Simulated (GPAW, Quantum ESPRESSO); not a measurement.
# Ti K ELNES/XANES of KTiS2 (R3m) from DFT

Do two independent programs agree on the Ti K edge of KTiS2 (R3m)? The same cell and functional are run with XSpectra and with GPAW.

Main program and level: Quantum ESPRESSO 7.5; core-hole supercells, plane-wave PAW LDA (first program; GPAW 26.7.0 follows as the second).

## Step 1: Starting point

The structure is trigonal, space group R3m (No. 160). Conventional cell: a = 3.650 Å, b = 3.650 Å, c = 22.115 Å, α = 90.00°, β = 90.00°, γ = 120.00°. Nearest to Ti lie 6 S at 2.51 to 2.52 Å. K has 6 S at 3.10 to 3.15 Å nearest. Nearest to S lie 3 Ti at 2.52 Å and 3 K at 3.15 Å. S has 3 Ti at 2.51 Å and 3 K at 3.10 Å nearest. Farther neighbours and most contacts between anions are not listed.

## Step 2: The field without a hole (Quantum ESPRESSO)

The ground state comes first: it tells whether the system has a gap, which decides how the excited electron is treated.

The PAW data sets are made with ld1.x, with reconstruction data.

Contents of scf.in:

```
&control
   calculation='scf', prefix='x', pseudo_dir='../pp', outdir='tmp', tprnfor=.true.
/
&system
   ibrav=0, nat=4, ntyp=3, nbnd=17
   ecutwfc=41, ecutrho=310
   occupations='smearing', smearing='mv', degauss=0.015
/
&electrons
   conv_thr=4.0e-08, electron_maxstep=120
   mixing_beta=0.5
/
ATOMIC_SPECIES
Ti3 1.0 Ti.lda-nx-kjpaw.UPF
K 1.0 K.lda-spn-kjpaw.UPF
S 1.0 S.lda-nl-kjpaw.UPF
CELL_PARAMETERS angstrom
  1.82503222 1.05368284 7.37177871
  -1.82503222 1.05368284 7.37177871
  0.00000000 -2.10736569 7.37177871
ATOMIC_POSITIONS crystal
Ti3  0.01319900 0.01319900 0.01319900
K    0.18166900 0.18166900 0.18166900
S    0.40932100 0.40932100 0.40932100
S    0.61781200 0.61781200 0.61781200
K_POINTS automatic
9 9 9 0 0 0
```

Started as:

```console
$ OMP_NUM_THREADS=1 mpirun --oversubscribe --bind-to none -np 4 pw.x -nk 4 -in scf.in > scf.out
```

The log of the run:

```text
     [... banner and references ...]
using ibrav=0 with symmetry is DISCOURAGED, use correct ibrav instead

     G-vector sticks info
     --------------------

     Using Slab Decomposition

     bravais-lattice index     =            0
     lattice parameter (alat)  =      14.4887  a.u.
     unit-cell volume          =     573.9851 (a.u.)^3
     number of atoms/cell      =            4
     number of atomic types    =            3
     number of electrons       =        25.00
     number of Kohn-Sham states=           17
     kinetic-energy cutoff     =      41.0000  Ry
     charge density cutoff     =     310.0000  Ry
     scf convergence threshold =      4.0E-08
     mixing beta               =       0.5000
     number of iterations used =            8  plain     mixing
     Exchange-correlation= SLA  PZ   NOGX NOGC
                           (   1   1   0   0   0   0   0)

     celldm(1)=  14.488681  celldm(2)=   0.000000  celldm(3)=   0.000000
     celldm(4)=   0.000000  celldm(5)=   0.000000  celldm(6)=   0.000000

     crystal axes: (cart. coord. in units of alat)
               a(1) = (   0.238035   0.137429   0.961485 )
               a(2) = (  -0.238035   0.137429   0.961485 )
               a(3) = (   0.000000  -0.274859   0.961485 )

     reciprocal axes: (cart. coord. in units 2 pi/alat)
               b(1) = (  2.100533  1.212743  0.346686 )
               b(2) = ( -2.100533  1.212743  0.346686 )
               b(3) = (  0.000000 -2.425486  0.346686 )

     PseudoPot. #1 for Ti:     Pseudo is Projector augmented-wave + core cor, Zval =  4.0

     ../pp/K.lda-spn-kjpaw.UPF
     Pseudo is Projector augmented-wave + core cor, Zval =  9.0
     Shape of augmentation charge: PSQ
     Using radial grid of 1165 points,  6 beta functions with:
                l(1) =   0
                l(2) =   0
                l(3) =   1
                l(4) =   1
                l(5) =   2
                l(6) =   2
     Q(r) pseudized with 0 coefficients

     ../pp/S.lda-nl-kjpaw.UPF
     Pseudo is Projector augmented-wave + core cor, Zval =  6.0
     Shape of augmentation charge: PSQ
     Using radial grid of 1151 points,  4 beta functions with:
                l(1) =   0
                l(2) =   0
                l(3) =   1
                l(4) =   1
     Q(r) pseudized with 0 coefficients

     atomic species   valence    mass     pseudopotential
     Ti3               4.00     1.00000     Ti( 1.00)
     K                 9.00     1.00000     K ( 1.00)
     S                 6.00     1.00000     S ( 1.00)

      6 Sym. Ops. (no inversion) found

   Cartesian axes

     site n.     atom                  positions (alat units)
         1        Ti3    tau(   1) = (  -0.0000000  -0.0000000   0.0380719  )
         2        K      tau(   2) = (   0.0000000  -0.0000000   0.5240158  )
         3        S      tau(   3) = (  -0.0000000  -0.0000000   1.1806675  )
         4        S      tau(   4) = (   0.0000000  -0.0000000   1.7820501  )

     number of k points=    85  Marzari-Vanderbilt smearing, width (Ry)=  0.0150
                       cart. coord. in units 2pi/alat
        k(    1) = (   0.0000000   0.0000000   0.0000000), wk =   0.0027435
        k(    2) = (   0.0000000  -0.2694985   0.0385207), wk =   0.0164609
        k(    3) = (   0.0000000  -0.5389969   0.0770414), wk =   0.0164609
        k(    4) = (   0.0000000  -0.8084954   0.1155620), wk =   0.0164609
        k(    5) = (   0.0000000  -1.0779939   0.1540827), wk =   0.0164609
[...]
k(   83) = (   1.6337477   0.9432447  -0.1926034), wk =   0.0164609
        k(   84) = (  -0.0000000   0.0000000   0.4622481), wk =   0.0054870
        k(   85) = (  -0.0000000   2.1559878   0.1540827), wk =   0.0164609

     Dense  grid:    52909 G-vectors     FFT dimensions: (  81,  81,  81)

     Smooth grid:    20349 G-vectors     FFT dimensions: (  60,  60,  60)

[...]
9.5680

          k =-0.2334-0.1347 0.0770 (  2521 PWs)   bands (ev):

[...]
k =-0.2334-0.4042 0.1156 (  2533 PWs)   bands (ev):

[...]
k =-0.2334-0.6737 0.1541 (  2538 PWs)   bands (ev):

[...]
k =-0.2334-0.9432 0.1926 (  2545 PWs)   bands (ev):

[...]
k =-0.2334 1.2127-0.1156 (  2557 PWs)   bands (ev):

[...]
k =-0.2334 0.9432-0.0770 (  2553 PWs)   bands (ev):

[...]
k =-0.2334 0.6737-0.0385 (  2540 PWs)   bands (ev):

[...]
k =-0.2334 0.4042 0.0000 (  2539 PWs)   bands (ev):

[...]
k =-0.4668-0.2695 0.1541 (  2534 PWs)   bands (ev):

[...]
k =-0.4668 1.3475-0.0770 (  2560 PWs)   bands (ev):

[...]
k =-0.4668 1.0780-0.0385 (  2548 PWs)   bands (ev):

[...]
k =-0.4668 0.8085 0.0000 (  2557 PWs)   bands (ev):

[...]
k =-0.7002 1.4822-0.0385 (  2556 PWs)   bands (ev):

[...]
k =-0.7002 1.2127 0.0000 (  2545 PWs)   bands (ev):

[...]
k =-0.9336 1.6170 0.0000 (  2549 PWs)   bands (ev):

[...]
k =-0.0000 0.0000 0.1156 (  2525 PWs)   bands (ev):

[...]
k =-0.0000 1.3475-0.0770 (  2537 PWs)   bands (ev):

[...]
k =-0.0000 1.0780-0.0385 (  2547 PWs)   bands (ev):

[...]
k =-0.2334 1.4822-0.0385 (  2550 PWs)   bands (ev):

[...]
k = 1.1670 0.6737-0.2696 (  2550 PWs)   bands (ev):

[...]
k = 1.1670 0.4042-0.2311 (  2553 PWs)   bands (ev):

[...]
k = 1.1670 0.1347-0.1926 (  2551 PWs)   bands (ev):

[...]
k = 0.9336 0.5390-0.1926 (  2552 PWs)   bands (ev):

[...]
k = 0.9336 0.2695-0.1541 (  2550 PWs)   bands (ev):

[...]
k = 0.7002 0.4042-0.1156 (  2551 PWs)   bands (ev):

[...]
k = 1.4004 0.8085-0.2311 (  2548 PWs)   bands (ev):

[...]
k = 1.4004 0.5390-0.1926 (  2548 PWs)   bands (ev):

[...]
k = 1.1670 0.6737-0.1541 (  2552 PWs)   bands (ev):

[...]
k =-0.0000-0.0000 0.3467 (  2533 PWs)   bands (ev):

[...]
k =-0.0000-0.2695 0.3852 (  2523 PWs)   bands (ev):

[...]
k =-0.2334-0.1347 0.4237 (  2522 PWs)   bands (ev):

[...]
k =-0.2334 1.7517 0.1541 (  2548 PWs)   bands (ev):

[...]
k = 1.6337 0.9432-0.1926 (  2533 PWs)   bands (ev):

[...]
9.3341

          k =-0.0000 0.0000 0.4622 (  2494 PWs)   bands (ev):

[...]
3.5574   4.0019   5.6996   5.6996   7.0477   7.0477   7.6722   9.4188
     9.4188

          k =-0.0000 2.1560 0.1541 (  2520 PWs)   bands (ev):

   -23.7504  -7.8315  -7.3407  -7.2634  -6.2715  -5.7582   2.2092   3.0725
     3.5963   4.4231   4.9743   5.3882   7.1086   7.3263   7.8464   8.8553
     9.3670

     the Fermi energy is     7.0771 ev

!    total energy              =    -321.78876680 Ry
     total all-electron energy =     -4497.615035 Ry
     estimated scf accuracy    <          3.2E-09 Ry
     smearing contrib. (-TS)   =      -0.00137312 Ry
     internal energy E=F+TS    =    -321.78739368 Ry

     The total energy is F=E-TS. E is the sum of the following terms:
     one-electron contribution =      -8.27744259 Ry
     hartree contribution      =      17.32112180 Ry
     xc contribution           =     -41.38900268 Ry
     ewald contribution        =     -89.06736595 Ry
     one-center paw contrib.   =    -200.37470425 Ry

     convergence has been achieved in  11 iterations

     Forces acting on atoms (cartesian axes, Ry/au):

     atom    1 type  1   force =     0.00000000   -0.00000000   -0.00082662
     atom    2 type  2   force =    -0.00000000    0.00000000    0.00329578
     atom    3 type  3   force =     0.00000000    0.00000000   -0.00618700
     atom    4 type  3   force =    -0.00000000    0.00000000    0.00371784

     Total force =     0.007978     Total SCF correction =     0.000129

     XML data file, charge density, pseudopotentials, collected wavefunctions

=------------------------------------------------------------------------------=
   JOB DONE.
=------------------------------------------------------------------------------=
```

Elapsed: 47 s, on 4 MPI ranks of Arm Neoverse V2, shared host; peak memory 0.15 GiB; 3.2 min of CPU time.

Absorbing atoms carry a label of their own (element plus a letter or digit), as the spectrum program needs them as separate species.

The mesh shows no gap, so the system is treated as a metal and the core electron is put at the Fermi level (neutral cell).

## Step 3: Spectrum without a core hole, Ti atom 1 (Quantum ESPRESSO)

Without a hole the spectrum is the empty density of states of the right symmetry on the absorber, weighted by matrix elements. It needs only the small cell and serves as the baseline.

The absorber has 3 S at 2.51 Å and 3 S at 2.52 Å (octahedral, site symmetry 3m).

Contents of xspectra.in:

```
&input_xspectra
   calculation='xanes_dipole', edge='K'
   prefix='x', outdir='tmp', xiabs=1, xe0=7.0771
   xonly_plot=.false., x_save_file='xanes.sav'
   xniter=3000, xcheck_conv=20, xerror=0.005
   xcoordcrys=.false., xepsilon(1)=1, xepsilon(2)=0, xepsilon(3)=0
/
&plot
   xnepoint=413, xemin=-10, xemax=45, terminator=.true., cut_occ_states=.true.
   xgamma=0.4
/
&pseudos
   filecore='../Ti.wfc'
/
&cut_occ
   cut_desmooth=0.1, cut_stepl=0.05, cut_stepu=0.05, cut_ierror=1e-5
/
8 8 8 0 0 0
```

Started as:

```console
$ OMP_NUM_THREADS=1 mpirun --oversubscribe --bind-to none -np 4 xspectra.x -nk 4 -in xspectra.in > xspectra.out
```

The log of the run:

```text
     [... banner and references ...]
Reading input_file

     calculation: xanes_dipole

     xepsilon  [cartesian coordinates]:   1.000000   0.000000   0.000000

     xonly_plot: FALSE
        => complete calculation: Lanczos + spectrum plot

     filecore (core-wavefunction file): ../Ti.wfc

     main plot parameters:
        cut_occ_states: TRUE
        gamma_mode:  constant
        -> using xgamma [eV]:  0.40
        xemin [eV]: -10.00
        xemax [eV]:  45.00
        xnepoint:  413
        xe0 [eV]:   7.077100 (energy zero read in input file)

[...]
Results of STEP 1 successfully written in x_save_file
     x_save_file name:
     ->  xanes.sav
     x_save_file version:  2

     ... End STEP 1 ...

     ... Begin STEP 2 ...

     The spectrum is calculated using the following parameters:
        xe0 [eV]:    7.0771
        the occupied states are elimintate from the spectrum
        xemin [eV]: -10.00
        xemax [eV]:  45.00
        xnepoint:  413
        constant broadening parameter [eV]:    0.400
        Core level energy [eV]:  -4966.
         (from electron binding energy of neutral atoms in X-ray data booklet)

     Cross-section successfully written in xanes.dat

     ... End STEP 2 ...

                                END JOB XSpectra
```

It took 6.3 min on 4 MPI ranks; peak memory 0.12 GiB; 25 min of CPU time.

The Ti K spectrum, Ti atom 1, no core hole (energy from the energy zero of the input (xe0, at the border of filled and empty states); intensity scaled to a mean of 1 over the first 20 eV; the points at xe0, where the cut of filled states can leave a spike, are interpolated; polarised curves are means over the symmetry-equivalent atoms):

| E (eV) | isotropic | ε ⊥ c | ε ∥ c |
| --- | --- | --- | --- |
| -2.0 | 0.03 | 0.03 | 0.02 |
| -1.4 | 0.03 | 0.03 | 0.03 |
| -0.8 | 0.04 | 0.04 | 0.03 |
| -0.2 | 0.07 | 0.08 | 0.04 |
| 0.4 | 0.11 | 0.15 | 0.04 |
| 1.0 | 0.12 | 0.15 | 0.06 |
| 1.6 | 0.11 | 0.12 | 0.10 |
| 2.2 | 0.14 | 0.14 | 0.12 |
| 2.8 | 0.16 | 0.18 | 0.13 |
| 3.4 | 0.21 | 0.23 | 0.18 |
| 4.0 | 0.31 | 0.31 | 0.30 |
| 4.6 | 0.59 | 0.62 | 0.52 |
| 5.2 | 0.74 | 0.71 | 0.80 |
| 5.8 | 0.92 | 0.83 | 1.10 |
| 6.4 | 0.94 | 0.99 | 0.85 |
| 7.0 | 1.08 | 1.17 | 0.88 |
| 7.6 | 1.33 | 1.28 | 1.42 |
| 8.2 | 1.57 | 1.51 | 1.70 |
| 8.8 | 1.67 | 1.60 | 1.81 |
| 9.4 | 1.73 | 1.69 | 1.82 |
| 10.0 | 1.31 | 1.30 | 1.35 |
| 10.6 | 1.07 | 1.16 | 0.89 |
| 11.2 | 0.91 | 0.94 | 0.86 |
| 11.8 | 1.08 | 1.06 | 1.11 |
| 12.4 | 1.14 | 1.15 | 1.13 |
| 13.0 | 1.13 | 1.16 | 1.07 |
| 13.6 | 1.12 | 1.16 | 1.05 |
| 14.2 | 1.18 | 1.21 | 1.11 |
| 14.8 | 1.26 | 1.26 | 1.25 |
| 15.4 | 1.20 | 1.01 | 1.57 |
| 16.0 | 1.08 | 0.98 | 1.28 |
| 16.6 | 1.19 | 1.21 | 1.14 |
| 17.2 | 1.40 | 1.44 | 1.33 |
| 17.8 | 1.53 | 1.48 | 1.62 |
| 18.4 | 1.56 | 1.59 | 1.51 |
| 19.0 | 1.78 | 1.96 | 1.42 |
| 19.6 | 1.53 | 1.65 | 1.30 |
| 20.2 | 1.34 | 1.33 | 1.36 |
| 20.8 | 1.28 | 1.18 | 1.46 |
| 21.4 | 1.23 | 1.20 | 1.27 |
| 22.0 | 1.43 | 1.43 | 1.43 |
| 22.6 | 1.52 | 1.50 | 1.55 |
| 23.2 | 1.50 | 1.56 | 1.39 |
| 23.8 | 1.43 | 1.51 | 1.28 |
| 24.4 | 1.46 | 1.47 | 1.43 |
| 25.0 | 1.37 | 1.34 | 1.44 |
| 25.6 | 1.25 | 1.21 | 1.31 |
| 26.2 | 1.38 | 1.39 | 1.38 |
| 26.8 | 1.48 | 1.52 | 1.40 |
| 27.4 | 1.48 | 1.55 | 1.35 |
| 28.0 | 1.52 | 1.60 | 1.36 |
| 28.6 | 1.44 | 1.51 | 1.29 |
| 29.2 | 1.40 | 1.48 | 1.24 |
| 29.8 | 1.36 | 1.39 | 1.31 |
| 30.4 | 1.37 | 1.29 | 1.52 |
| 31.0 | 1.28 | 1.19 | 1.47 |
| 31.6 | 1.24 | 1.22 | 1.27 |

Main maxima below 30 eV (height): 9.4 eV (1.74), 14.6 eV (1.28), 19.0 eV (1.78), 22.6 eV (1.52), 24.2 eV (1.46) and 27.8 eV (1.55). A K edge sees empty p states. The first eV above the zero hold little dipole weight, as the lowest empty bands are of d character; the main edge, of 4p character, rises through 0.6 near 5 eV above the zero.

## Step 4: Another broadening

The final state's lifetime shortens with energy, so measured features broaden above the edge; the saved Lanczos coefficients are redrawn with a width that grows.

Contents of xspectra_plot.in:

```
&input_xspectra
   calculation='xanes_dipole', edge='K'
   prefix='x', outdir='tmp', xiabs=1, xe0=7.0771
   xonly_plot=.true., x_save_file='xanes.sav'
   xniter=3000, xcheck_conv=20, xerror=0.005
   xcoordcrys=.false., xepsilon(1)=1, xepsilon(2)=0, xepsilon(3)=0
/
&plot
   xnepoint=413, xemin=-10, xemax=45, terminator=.true., cut_occ_states=.true.
   gamma_mode='variable', gamma_energy(1)=4, gamma_energy(2)=25, gamma_value(1)=0.47, gamma_value(2)=4
/
&pseudos
   filecore='../Ti.wfc'
/
&cut_occ
   cut_desmooth=0.1, cut_stepl=0.05, cut_stepu=0.05, cut_ierror=1e-5
/
8 8 8 0 0 0
```

Started as:

```console
$ OMP_NUM_THREADS=1 xspectra.x -in xspectra_plot.in > xspectra_plot.out
```

The log of the run:

```text
     [... banner and references ...]
Reading input_file
     -------------------------------------------------------------------------

     calculation: xanes_dipole

     xonly_plot: TRUE
        => only the spectrum plot

     main plot parameters:
        cut_occ_states: TRUE
        gamma_mode:  variable
        -> first, constant up to point ( 4.00, 0.47) [eV]
        -> then, linear up to point (25.00, 4.00) [eV]
        -> finally, constant up to xemax
        xemin [eV]: -10.00
        xemax [eV]:  45.00
        xnepoint:  413
[...]
xemin [eV]: -10.00
        xemax [eV]:  45.00
        xnepoint:  413
        energy-dependent broadening parameter:
         -> first, constant up to point ( 4.00, 0.47) [eV]
         -> then, linear up to point (25.00, 4.00) [eV]
         -> finally, constant up to xemax
        Core level energy [eV]:  -4966.
         (from electron binding energy of neutral atoms in X-ray data booklet)

     Cross-section successfully written in xanes.dat

     -------------------------------------------------------------------------
                                END JOB XSpectra
     -------------------------------------------------------------------------
[key lines of the parts left out:]
Fermi level [eV]:   7.4308
```

It took 12 s on 1 MPI rank; peak memory 0.06 GiB.

With a Lorentzian half width 0.47 eV up to 4 eV, rising linearly to 4 eV at 25 eV, the maxima are 8.8 eV (1.45) and 19.1 eV (1.39).

## Step 5: Reference energy of the supercell (Quantum ESPRESSO)

The photon energy needs a difference of total energies, so the cell and mesh of the coming hole run are first run without a hole.

Contents of scf.in:

```
&control
   calculation='scf', prefix='x', pseudo_dir='../pp', outdir='tmp', tprnfor=.true.
/
&system
   ibrav=0, nat=12, ntyp=3, nbnd=47
   ecutwfc=41, ecutrho=310
   occupations='smearing', smearing='mv', degauss=0.015
/
&electrons
   conv_thr=1.2e-07, electron_maxstep=120
   mixing_beta=0.5
/
ATOMIC_SPECIES
Ti 1.0 Ti.lda-nx-kjpaw.UPF
K 1.0 K.lda-spn-kjpaw.UPF
S 1.0 S.lda-nl-kjpaw.UPF
CELL_PARAMETERS angstrom
  0.00000000 6.32209707 0.00000000
  5.47509667 3.16104853 0.00000000
  -1.82503222 -1.05368284 -7.37177871
ATOMIC_POSITIONS crystal
Ti   0.00000000 0.98680100 0.96040300
Ti   0.33333333 0.32013433 0.96040300
Ti   0.66666667 0.65346767 0.96040300
K    0.00000000 0.81833100 0.45499300
K    0.33333333 0.15166433 0.45499300
K    0.66666667 0.48499767 0.45499300
S    0.00000000 0.59067900 0.77203700
S    0.33333333 0.92401233 0.77203700
S    0.66666667 0.25734567 0.77203700
S    0.00000000 0.38218800 0.14656400
S    0.33333333 0.71552133 0.14656400
S    0.66666667 0.04885467 0.14656400
K_POINTS automatic
5 5 4 0 0 0
```

Started as:

```console
$ OMP_NUM_THREADS=1 mpirun --oversubscribe --bind-to none -np 4 pw.x -nk 4 -in scf.in > scf.out
```

The log of the run:

```text
     [... banner and references ...]
[banner, memory and clock lines left out]
Found identity + (  0.3333  0.3333  0.0000) symmetry
     This is a supercell, fractional translations are disabled
     using ibrav=0 with symmetry is DISCOURAGED, use correct ibrav instead

     G-vector sticks info

     bravais-lattice index     =            0
     lattice parameter (alat)  =      11.9470  a.u.
     unit-cell volume          =    1721.9552 (a.u.)^3
[...]
atom    1 type  1   force =    -0.00000058   -0.00000034   -0.00070936
     atom    2 type  1   force =    -0.00000058   -0.00000050   -0.00070978
     atom    3 type  1   force =    -0.00000072   -0.00000025   -0.00070978
[...]
atom   11 type  3   force =     0.00000736   -0.00000543    0.00357422
     atom   12 type  3   force =    -0.00000102    0.00000909    0.00357422

     Total force =     0.013607     Total SCF correction =     0.000254

     XML data file, charge density, pseudopotentials, collected wavefunctions
[key lines of the parts left out:]
!    total energy              =    -965.36643425 Ry
the Fermi energy is     7.0808 ev
convergence has been achieved in  13 iterations
```

Wall time 95 s (4 MPI ranks); peak memory 0.33 GiB; 6.3 min of CPU time.

Reference energy: -183579.512 eV with the cores included.

[end of part 1 of 5]

[Banner, clock and machine lines of the logs are left out without a mark of their own.]

[Logs are printed without paths, hosts, clocks, repeated set-up lines and the standing remarks that a program may print on its own settings, such as how far it seeks lower states.]

[Hosts, paths, dates, database ids (printed as entryN), source tags and the programs' standing remarks are cut or masked in the printed files.]

[Lists of maxima count a maximum above −3 eV only where it reaches 4 % of the highest in the window and stands out from its surroundings by 2 % of it (1.5 % where it reaches 55 %); shoulders and weaker maxima are passed over, and of the rest the first, up to two pre-edge ones and the few strongest are named.]
